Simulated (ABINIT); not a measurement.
# GeS (Pnma): a self-consistent loop beyond G0W0, cycle by cycle

Wanted: G0W0 and self-consistent gaps of GeS (Pnma), with the cost of the cycles.

Calculated with ABINIT 10.8.3; PBE and many-body steps on it, plane waves.

**The experiments to reproduce.**

- Gap 1.78 eV: optical gap: neutral exciton X, direct transition at Gamma, polarized along armchair; exciton binding not added; photoluminescence and reflectance contrast; 5 K; bulk crystal (“Anisotropic Optical and Vibrational Properties of GeS”, 2021, pmc:8624986).

- Gap 1.778 eV: optical gap: free neutral exciton (X) energy extrapolated to 0 K, armchair polarized, from PL; temperature-dependent photoluminescence, O'Donnell fit; 0 K; bulk crystal (about 50 nm thick flake encapsulated in h-BN) (“Optical properties of orthorhombic germanium sulfide: Unveiling the Anisotropic Nature of Wannier Exciton”, 2023, arxiv:2305.00174).

## Step 1: The structure

Symmetry: Pnma, No. 62, orthorhombic system. Conventional cell: a = 10.481 Å, b = 3.646 Å, c = 4.299 Å, α = 90.00°, β = 90.00°, γ = 90.00°. Nearest to Ge lie 3 S at 2.44 to 2.45 Å. S has 3 Ge at 2.44 to 2.45 Å nearest. Farther neighbours and most contacts between anions are not listed.

The cell and positions come from the Crystallography Open Database and are kept as given unless a step says otherwise.

## Step 2: Empty states on the mesh, 1×4×4 mesh, 180 bands

This step: ABINIT 10.8.3; DFT, PBE, plane waves, norm-conserving pseudopotentials.

The sums over transitions need many empty states on a uniform mesh; this step solves for them.

The input, run.abi:

```
acell 3*1.0 Angstrom
rprim 
  10.481000000000 0.000000000000 0.000000000000
  0.000000000000 3.646000000000 0.000000000000
  0.000000000000 0.000000000000 4.299000000000
ntypat 2
znucl 32 16
natom 8
typat 1 1 1 1 2 2 2 2
xred 
  0.122100000000 0.250000000000 0.127700000000
  0.377900000000 0.750000000000 0.627700000000
  0.622100000000 0.250000000000 0.372300000000
  0.877900000000 0.750000000000 0.872300000000
  0.849500000000 0.250000000000 0.502300000000
  0.650500000000 0.750000000000 0.002300000000
  0.349500000000 0.250000000000 0.997700000000
  0.150500000000 0.750000000000 0.497700000000
pp_dirpath "pseudos"
pseudos "Ge.upf, S.upf"
ecut 56
ngkpt 1 4 4
nshiftk 1
shiftk 0 0 0
kptopt 1
chksymbreak 0
iscf -2
irdden 1
istwfk *1
nband 180
nbdbuf 16
tolwfr 1e-09
nstep 60
prtvol 0
indata_prefix "in"
outdata_prefix "out"
tmpdata_prefix "tmp"
```

Command:

```
OMP_NUM_THREADS=1 mpirun -n 9 abinit run.abi > log
```

Numbers of over 12 decimals in the logs are rounded to 6 here.

The log of the run:

```text
.Version 10.8.3 of ABINIT. v10.8.2 released Aug 2026.

 Symmetries : space group Pn m a (# 62); Bravais oP (primitive ortho.)
[... echo of the input left out ...]
== DATASET  1 ==================================================================
-   mpi_nproc: 9, omp_nthreads: 1 (-1 if OMP is not activated)

--- !DatasetInfo
iteration_state: {dtset: 1, }
dimensions: {natom: 8, nkpt: 9, mband: 180, nsppol: 1, nspinor: 1, nspden: 1, mpw: 22228, }
cutoff_energies: {ecut:  56.0, pawecutdg:  -1.0, }
[...]
1.49477    1.50165    1.50363    1.52438    1.52861    1.54982    1.56312    1.58197
   1.59738    1.61478    1.61640    1.63252    1.67473    1.67949    1.68023    1.68223
   1.68448    1.68920    1.70086    1.70205
 prteigrs : prtvol=0 or 1, do not print more k-points.

== END DATASET(S) ==============================================================
================================================================================

 -outvars: echo values of variables after computation  --------
            nband         180
             nkpt           9
          spgroup          62
 [... the other variables as echoed above ...]

 Calculation completed.
```

The job ended after 7.1 min (9 MPI ranks of Arm Neoverse N1, shared host; peak memory 1.6 GiB; 64 min of CPU time).

This step gave:

```
gap                                                           : 1.130 eV
k of the valence top                                          : 0, 0, 0
k of the conduction bottom                                    : 0, 0, 0
least direct gap                                              : 1.130 eV
k points computed                                             : 9
lowest point of the top converged band, above the valence top : 34.99 eV
```

On this mesh the gap is 1.130 eV.

The density comes from a self-consistent run that is not shown.

## Step 3: Screening, 1×4×4 mesh, 164 bands, screening to 106.1 eV

The RPA dielectric matrix is built and inverted for each q.

This step: RPA screening on PBE, plane waves, norm-conserving pseudopotentials.

Edit run.abi of step 2 so:

```diff
@@ -26,10 +26,11 @@
 chksymbreak 0
-iscf -2
-irdden 1
 istwfk *1
-nband 180
-nbdbuf 16
-tolwfr 1e-09
-nstep 60
-prtvol 0
+occopt 1
+irdwfk 1
+optdriver 3
+nband 164
+ecuteps 3.9
+inclvkb 2
+awtr 1
+symchi 1
 indata_prefix "in"
```

Command:

```
OMP_NUM_THREADS=1 mpirun -n 16 abinit run.abi > log
```

The log of the run:

```text
.Version 10.8.3 of ABINIT. v10.8.2 released Aug 2026.

 Symmetries : space group Pn m a (# 62); Bravais oP (primitive ortho.)
[... echo of the input left out ...]
== DATASET  1 ==================================================================
-   mpi_nproc: 16, omp_nthreads: 1 (-1 if OMP is not activated)

--- !DatasetInfo
iteration_state: {dtset: 1, }
dimensions: {natom: 8, nkpt: 9, mband: 164, nsppol: 1, nspinor: 1, nspden: 1, mpw: 22228, }
cutoff_energies: {ecut:  56.0, pawecutdg:  -1.0, }
electrons: {nelect:   1.12000000E+02, charge:   0.00000000E+00, occopt:   1.00000000E+00, tsmear:   1.00000000E-02, }

 SCREENING: Calculation of the susceptibility and dielectric matrices

 Based on a program developped by R.W. Godby, V. Olevano, G. Onida, and L. Reining.
 Incorporated in ABINIT by V. Olevano, G.-M. Rignanese, and M. Torrent.
.Using double precision arithmetic ; gwpc =  8

[... cell and pseudopotentials left out ...]
--------------------------------------------------------------------------------

 ==== K-mesh for the wavefunctions ====
 Number of points in the irreducible wedge :     9
[... list of points left out ...]
 Together with  8 symmetry operations and time-reversal symmetry
 yields    16 points in the full Brillouin Zone.

 ==== Q-mesh for the screening function ====
 Number of points in the irreducible wedge :     9
[... list of points left out ...]
 Together with  8 symmetry operations and time-reversal symmetry
 yields    16 points in the full Brillouin Zone.

 setmesh: FFT mesh size selected  =    90x   30x   36
          total number of points  =        97200

 vcoul_init : cutoff-mode = AUXILIARY_FUNCTION
 q-points for optical limit:   1
     1)      0.000010    0.000020    0.000030

- screening: taking advantage of time-reversal symmetry
- Maximum band index for partially occupied states nbvw = 56
- Remaining bands to be divided among processors   nbcw = 108
- Number of bands treated by each node ~6

 Number of electrons calculated from density =  112.0000; Expected =  112.0000
 average of density, n =  0.101026
 r_s =    1.3320
 omega_plasma =   30.6601 [eV]

 calculating chi0 at frequencies [eV] :
  1    0.000000E+00    0.000000E+00
  2    0.000000E+00    3.066005E+01

--------------------------------------------------------------------------------
  q-point number  1        q = ( 0.000000, 0.000000, 0.000000) [r.l.u.]
--------------------------------------------------------------------------------
[... chi0 elements left out ...]
 For q-point:  0.000010 0.000020 0.000030
  dielectric constant =  11.8278
  dielectric constant without local fields =  13.6736

  Average fulfillment of the sum rule on Im[epsilon] for q-point    1 :     31.37  [%]
[... wings left out ...]
  q-point number  2        q = ( 0.000000, 0.250000, 0.000000) [r.l.u.]
--------------------------------------------------------------------------------
[... chi0 elements left out ...]
  Average fulfillment of the sum rule on Im[epsilon] for q-point    2 :     32.82  [%]

 [... 7 further q-points ...]
```

Run time: 7.4 min. Hardware: 16 MPI ranks; peak memory 20 GiB.

This step gave:

```yaml
eps_infinity_with_local_fields_on_this_mesh_along_the_program_s_q_direction: 11.83
the_same_without_local_fields: 13.67
plasma_frequency: 30.66 eV
plane_waves_in_the_screening_matrix: 393
```

Local fields lower ε∞ by 13 %. On a Γ-centred mesh this coarse the value itself is usually too large, while a short band sum pulls it down.

## Step 4: G0W0

The self-energy is evaluated for the states that the input lists, and the levels follow from it, in one-shot runs by the linearised quasiparticle equation.

This step: G0W0 on PBE, plane waves, norm-conserving pseudopotentials.

Edit run.abi of step 3 so:

```diff
@@ -29,8 +29,15 @@
 irdwfk 1
-optdriver 3
+optdriver 4
 nband 164
+gwcalctyp 0
+ecutsigx 56
+symsigma 1
+nkptgw 1
+kptgw 
+  0.0000000000 0.0000000000 0.0000000000
+bdgw 
+  55 58
 ecuteps 3.9
-inclvkb 2
-awtr 1
-symchi 1
+irdscr 1
+ppmodel 1
 indata_prefix "in"
```

The log of the run:

```text
.Version 10.8.3 of ABINIT. v10.8.2 released Aug 2026.

 Symmetries : space group Pn m a (# 62); Bravais oP (primitive ortho.)
[... echo of the input left out ...]
== DATASET  1 ==================================================================
-   mpi_nproc: 16, omp_nthreads: 1 (-1 if OMP is not activated)

--- !DatasetInfo
iteration_state: {dtset: 1, }
dimensions: {natom: 8, nkpt: 9, mband: 164, nsppol: 1, nspinor: 1, nspden: 1, mpw: 22228, }
cutoff_energies: {ecut:  56.0, pawecutdg:  -1.0, }
electrons: {nelect:   1.12000000E+02, charge:   0.00000000E+00, occopt:   1.00000000E+00, tsmear:   1.00000000E-02, }

 SIGMA: Calculation of the GW corrections

 Based on a program developped by R.W. Godby, V. Olevano, G. Onida, and L. Reining.
 Incorporated in ABINIT by V. Olevano, G.-M. Rignanese, and M. Torrent.
.Using double precision arithmetic ; gwpc =  8

[... cell and pseudopotentials left out ...]
--------------------------------------------------------------------------------

 ==== K-mesh for the wavefunctions ====
 Number of points in the irreducible wedge :     9
[... list of points left out ...]
 Together with  8 symmetry operations and time-reversal symmetry
 yields    16 points in the full Brillouin Zone.

 ==== Q-mesh for screening function ====
 Number of points in the irreducible wedge :     9
[... list of points left out ...]
 Together with  8 symmetry operations and time-reversal symmetry
 yields    16 points in the full Brillouin Zone.

 vcoul_init : cutoff-mode = AUXILIARY_FUNCTION
 q-points for optical limit:   1
     1)      0.000010    0.000020    0.000030
 setmesh: FFT mesh size selected  =   144x   50x   60
          total number of points  =       432000

 Number of electrons calculated from density =  112.0000; Expected =  112.0000
 average of density, n =  0.101026
 r_s =    1.3320
 omega_plasma =   30.6601 [eV]

 === KS Band Gaps ===
  >>>> For spin  1
   Minimum direct gap =   1.1304 [eV], located at k-point      :   0.0000  0.0000  0.0000
   Fundamental gap    =   1.1304 [eV], Top of valence bands at :   0.0000  0.0000  0.0000
                                       Bottom of conduction at :   0.0000  0.0000  0.0000
 SIGMA fundamental parameters:
 PLASMON POLE MODEL  1
 number of plane-waves for SigmaX                22179
 number of plane-waves for SigmaC and W            393
 number of plane-waves for wavefunctions         22179
 number of bands                                   164
 number of independent spin polarizations            1
 number of spinorial components                      1
 number of k-points in IBZ                           9
 number of q-points in IBZ                           9
 number of symmetry operations                       8
 number of k-points in BZ                           16
 number of q-points in BZ                           16
 number of frequencies for dSigma/dE                 9
 frequency step for dSigma/dE [eV]                0.25
 number of omega for Sigma on real axis              0
 max omega for Sigma on real axis  [eV]           0.00
 zcut for avoiding poles [eV]                     0.10

 EPSILON^-1 parameters (SCR file):
 dimension of the eps^-1 matrix on file            393
 dimension of the eps^-1 matrix used               393
 number of plane-waves for wavefunctions         22179
 number of bands                                   164
 number of q-points in IBZ                           9
 number of frequencies                               2
 number of real frequencies                          1
 number of imag frequencies                          1

 matrix elements of self-energy operator (all in [eV])

 Perturbative Calculation

--- !SelfEnergy_ee
iteration_state: {dtset: 1, }
kpoint     : [   0.000,    0.000,    0.000, ]
spin       : 1
KS_gap     :    1.130
QP_gap     :    1.674
Delta_QP_KS:    0.543
data: !SigmaeeData |
     Band     E0 <VxcDFT>   SigX SigC(E0)      Z dSigC/dE  Sig(E)    E-E0       E
       55   4.585 -12.822 -15.084   2.091   0.775  -0.291 -12.955  -0.132   4.453
       56   5.425 -13.493 -15.301   1.796   0.777  -0.288 -13.503  -0.009   5.416
       57   6.555 -11.378  -7.293  -3.413   0.795  -0.258 -10.844   0.534   7.090
       58   8.006 -11.106  -6.967  -3.508   0.796  -0.256 -10.604   0.502   8.508

== END DATASET(S) ==============================================================
================================================================================

 -outvars: echo values of variables after computation  --------
           etotal      0.0000000000E+00
            nband         164
             nkpt           9
          spgroup          62
 [... the other variables as echoed above ...]

 Calculation completed.
```

Wall time 20 s (16 MPI ranks); peak memory 7.9 GiB.

This step gave:

```
G0W0 gap on the points computed              : 1.674 eV
starting gap on the mesh                     : 1.130 eV
k of the valence top                         : 0, 0, 0
k of the conduction bottom                   : 0, 0, 0
Z at the valence top                         : 0.777
Z at the conduction bottom                   : 0.795
least direct G0W0 gap on the computed points : 1.674 eV
```

The gap on the mesh goes from 1.13 eV to 1.67 eV, a correction of +0.54 eV.

## Step 5: evGW0, cycle 1

This step: evGW0 on PBE, plane waves, norm-conserving pseudopotentials.

Edit run.abi of step 4 so:

```diff
@@ -31,10 +31,26 @@
 nband 164
-gwcalctyp 0
+gwcalctyp 10
 ecutsigx 56
 symsigma 1
-nkptgw 1
+nkptgw 9
 kptgw 
   0.0000000000 0.0000000000 0.0000000000
+  0.0000000000 0.2500000000 0.0000000000
+  0.0000000000 0.5000000000 0.0000000000
+  0.0000000000 0.0000000000 0.2500000000
+  0.0000000000 0.2500000000 0.2500000000
+  0.0000000000 0.5000000000 0.2500000000
+  0.0000000000 0.0000000000 0.5000000000
+  0.0000000000 0.2500000000 0.5000000000
+  0.0000000000 0.5000000000 0.5000000000
 bdgw 
-  55 58
+  41 64
+  41 64
+  41 64
+  41 64
+  41 64
+  41 64
+  41 64
+  41 64
+  41 64
 ecuteps 3.9
```

The log of the run:

```text
.Version 10.8.3 of ABINIT. v10.8.2 released Aug 2026.

 Symmetries : space group Pn m a (# 62); Bravais oP (primitive ortho.)
[... echo of the input left out ...]
== DATASET  1 ==================================================================
-   mpi_nproc: 16, omp_nthreads: 1 (-1 if OMP is not activated)

--- !DatasetInfo
iteration_state: {dtset: 1, }
dimensions: {natom: 8, nkpt: 9, mband: 164, nsppol: 1, nspinor: 1, nspden: 1, mpw: 22228, }
cutoff_energies: {ecut:  56.0, pawecutdg:  -1.0, }
electrons: {nelect:   1.12000000E+02, charge:   0.00000000E+00, occopt:   1.00000000E+00, tsmear:   1.00000000E-02, }

 SIGMA: Calculation of the GW corrections

 Based on a program developped by R.W. Godby, V. Olevano, G. Onida, and L. Reining.
 Incorporated in ABINIT by V. Olevano, G.-M. Rignanese, and M. Torrent.
.Using double precision arithmetic ; gwpc =  8

[... cell and pseudopotentials left out ...]
--------------------------------------------------------------------------------

 ==== K-mesh for the wavefunctions ====
 Number of points in the irreducible wedge :     9
[... list of points left out ...]
 Together with  8 symmetry operations and time-reversal symmetry
 yields    16 points in the full Brillouin Zone.

 ==== Q-mesh for screening function ====
 Number of points in the irreducible wedge :     9
[... list of points left out ...]
 Together with  8 symmetry operations and time-reversal symmetry
 yields    16 points in the full Brillouin Zone.

 vcoul_init : cutoff-mode = AUXILIARY_FUNCTION
 q-points for optical limit:   1
     1)      0.000010    0.000020    0.000030
 setmesh: FFT mesh size selected  =   144x   50x   60
          total number of points  =       432000

 Number of electrons calculated from density =  112.0000; Expected =  112.0000
[...]
spin       : 1
KS_gap     :    2.757
QP_gap     :    3.419
Delta_QP_KS:    0.662
data: !SigmaeeData |
     Band     E_DFT   <VxcDFT>   E(N-1)  <Hhartree>   SigX  SigC[E(N-1)]    Z     dSigC/dE  Sig[E(N)]  DeltaE  E(N)_pert E(N)_diago
[...]
--- !SelfEnergy_ee
iteration_state: {dtset: 1, }
kpoint     : [   0.000,    0.500,    0.500, ]
spin       : 1
KS_gap     :    4.532
QP_gap     :    5.359
Delta_QP_KS:    0.827
data: !SigmaeeData |
     Band     E_DFT   <VxcDFT>   E(N-1)  <Hhartree>   SigX  SigC[E(N-1)]    Z     dSigC/dE  Sig[E(N)]  DeltaE  E(N)_pert E(N)_diago
[...]
63    10.479   -11.562    10.479    22.042    -6.719    -4.083     0.787    -0.270   -10.964     0.598    11.078    11.240
       64    10.479   -11.562    10.479    22.042    -6.719    -4.083     0.787    -0.270   -10.964     0.598    11.078    11.240

 New Fermi energy :        2.322663E-01 Ha ,    6.320289E+00 eV

 === QP Band Gaps ===
  >>>> For spin  1
   Minimum direct gap =   1.8145 [eV], located at k-point      :   0.0000  0.0000  0.0000
   Fundamental gap    =   1.8145 [eV], Top of valence bands at :   0.0000  0.0000  0.0000
                                       Bottom of conduction at :   0.0000  0.0000  0.0000

 writing QP data on file : out_QPS

 Convergence of QP corrections
 >>>>> For spin  1 <<<<<
.  kptgw no:  1; Maximum DeltaE = (   0.000   0.000) for band index: 24
.  kptgw no:  2; Maximum DeltaE = (  -0.298  -0.000) for band index: 22
.  kptgw no:  3; Maximum DeltaE = (  -0.260   0.000) for band index: 24
[...]
.  kptgw no:  8; Maximum DeltaE = (  -0.141  -0.000) for band index: 24
.  kptgw no:  9; Maximum DeltaE = (  -0.290   0.002) for band index: 21

== END DATASET(S) ==============================================================
================================================================================

 -outvars: echo values of variables after computation  --------
           etotal      0.0000000000E+00
            nband         164
             nkpt           9
          spgroup          62
 [... the other variables as echoed above ...]

 Calculation completed.
```

Run time: 9.4 min. Hardware: 16 MPI ranks; peak memory 33 GiB.

This step gave:

```yaml
quasiparticle_gap_on_the_mesh: 1.815 eV
gap_of_the_density_functional_on_the_mesh: 1.130 eV
k_of_the_valence_top: 0, 0, 0
k_of_the_conduction_bottom: 0, 0, 0
z_at_the_valence_top: 0.777
z_at_the_conduction_bottom: 0.795
least_direct_quasiparticle_gap_on_the_computed_points: 1.815 eV
```

Against G0W0 in ABINIT (1×4×4 mesh, 164 bands, screening to 106.1 eV, Godby-Needs plasmon pole), the gap moves by +0.141 eV. This first cycle still uses the starting levels; it takes the full correction, at all points of the mesh, and its linearised value is 1.674 eV.

## Step 6: evGW0, cycle 2

The corrected levels of the last cycle go back in.

Edit run.abi of step 5 so:

```diff
@@ -58,2 +58,3 @@
 ppmodel 1
+irdqps 1
 indata_prefix "in"
```

The log of the run:

```text
.Version 10.8.3 of ABINIT. v10.8.2 released Aug 2026.

 Symmetries : space group Pn m a (# 62); Bravais oP (primitive ortho.)
[... echo of the input left out ...]
== DATASET  1 ==================================================================
-   mpi_nproc: 16, omp_nthreads: 1 (-1 if OMP is not activated)

--- !DatasetInfo
iteration_state: {dtset: 1, }
dimensions: {natom: 8, nkpt: 9, mband: 164, nsppol: 1, nspinor: 1, nspden: 1, mpw: 22228, }
cutoff_energies: {ecut:  56.0, pawecutdg:  -1.0, }
[...]
.  kptgw no:  3; Maximum DeltaE = (   0.036  -0.000) for band index: 23
[...]
.  kptgw no:  8; Maximum DeltaE = (   0.018  -0.000) for band index: 24
.  kptgw no:  9; Maximum DeltaE = (   0.050   0.000) for band index: 21

== END DATASET(S) ==============================================================
================================================================================

 -outvars: echo values of variables after computation  --------
           etotal      0.0000000000E+00
            nband         164
             nkpt           9
          spgroup          62
 [... the other variables as echoed above ...]

 Calculation completed.
```

Run time: 9.2 min. Hardware: 16 MPI ranks; peak memory 33 GiB; 2.4 h of CPU time.

Numbers from this step:

```yaml
quasiparticle_gap_on_the_mesh: 1.736 eV
gap_of_the_density_functional_on_the_mesh: 1.130 eV
k_of_the_valence_top: 0, 0, 0
k_of_the_conduction_bottom: 0, 0, 0
least_direct_quasiparticle_gap_on_the_computed_points: 1.736 eV
```

Against the cycle before, the gap moves by −0.079 eV.

(Continued in part 2 of 3.)

[Paths, hosts, dates, memory and timing lines, banners, echoed tables and standing remarks are left out of the program output.]

[Logs are printed without paths, hosts, clocks, repeated set-up lines and the standing remarks that a program may print on its own settings, such as how far it seeks lower states.]

[Runs of the session that timed out or met a known fault of the program may be left out.]

[Hosts, paths, dates, database ids (printed as entryN), source tags and the programs' standing remarks are cut or masked in the printed files.]

[G0W0 gaps are taken among the corrected bands and points alone; a level outside them can change the order at an edge.]

[Where the unnamed code stands beside ABINIT at settings called matched, ABINIT's density can come from a denser mesh and the files from another edition; pairs whose starting gaps differed by over 0.03 eV were left out, so agreement reads better than it is.]
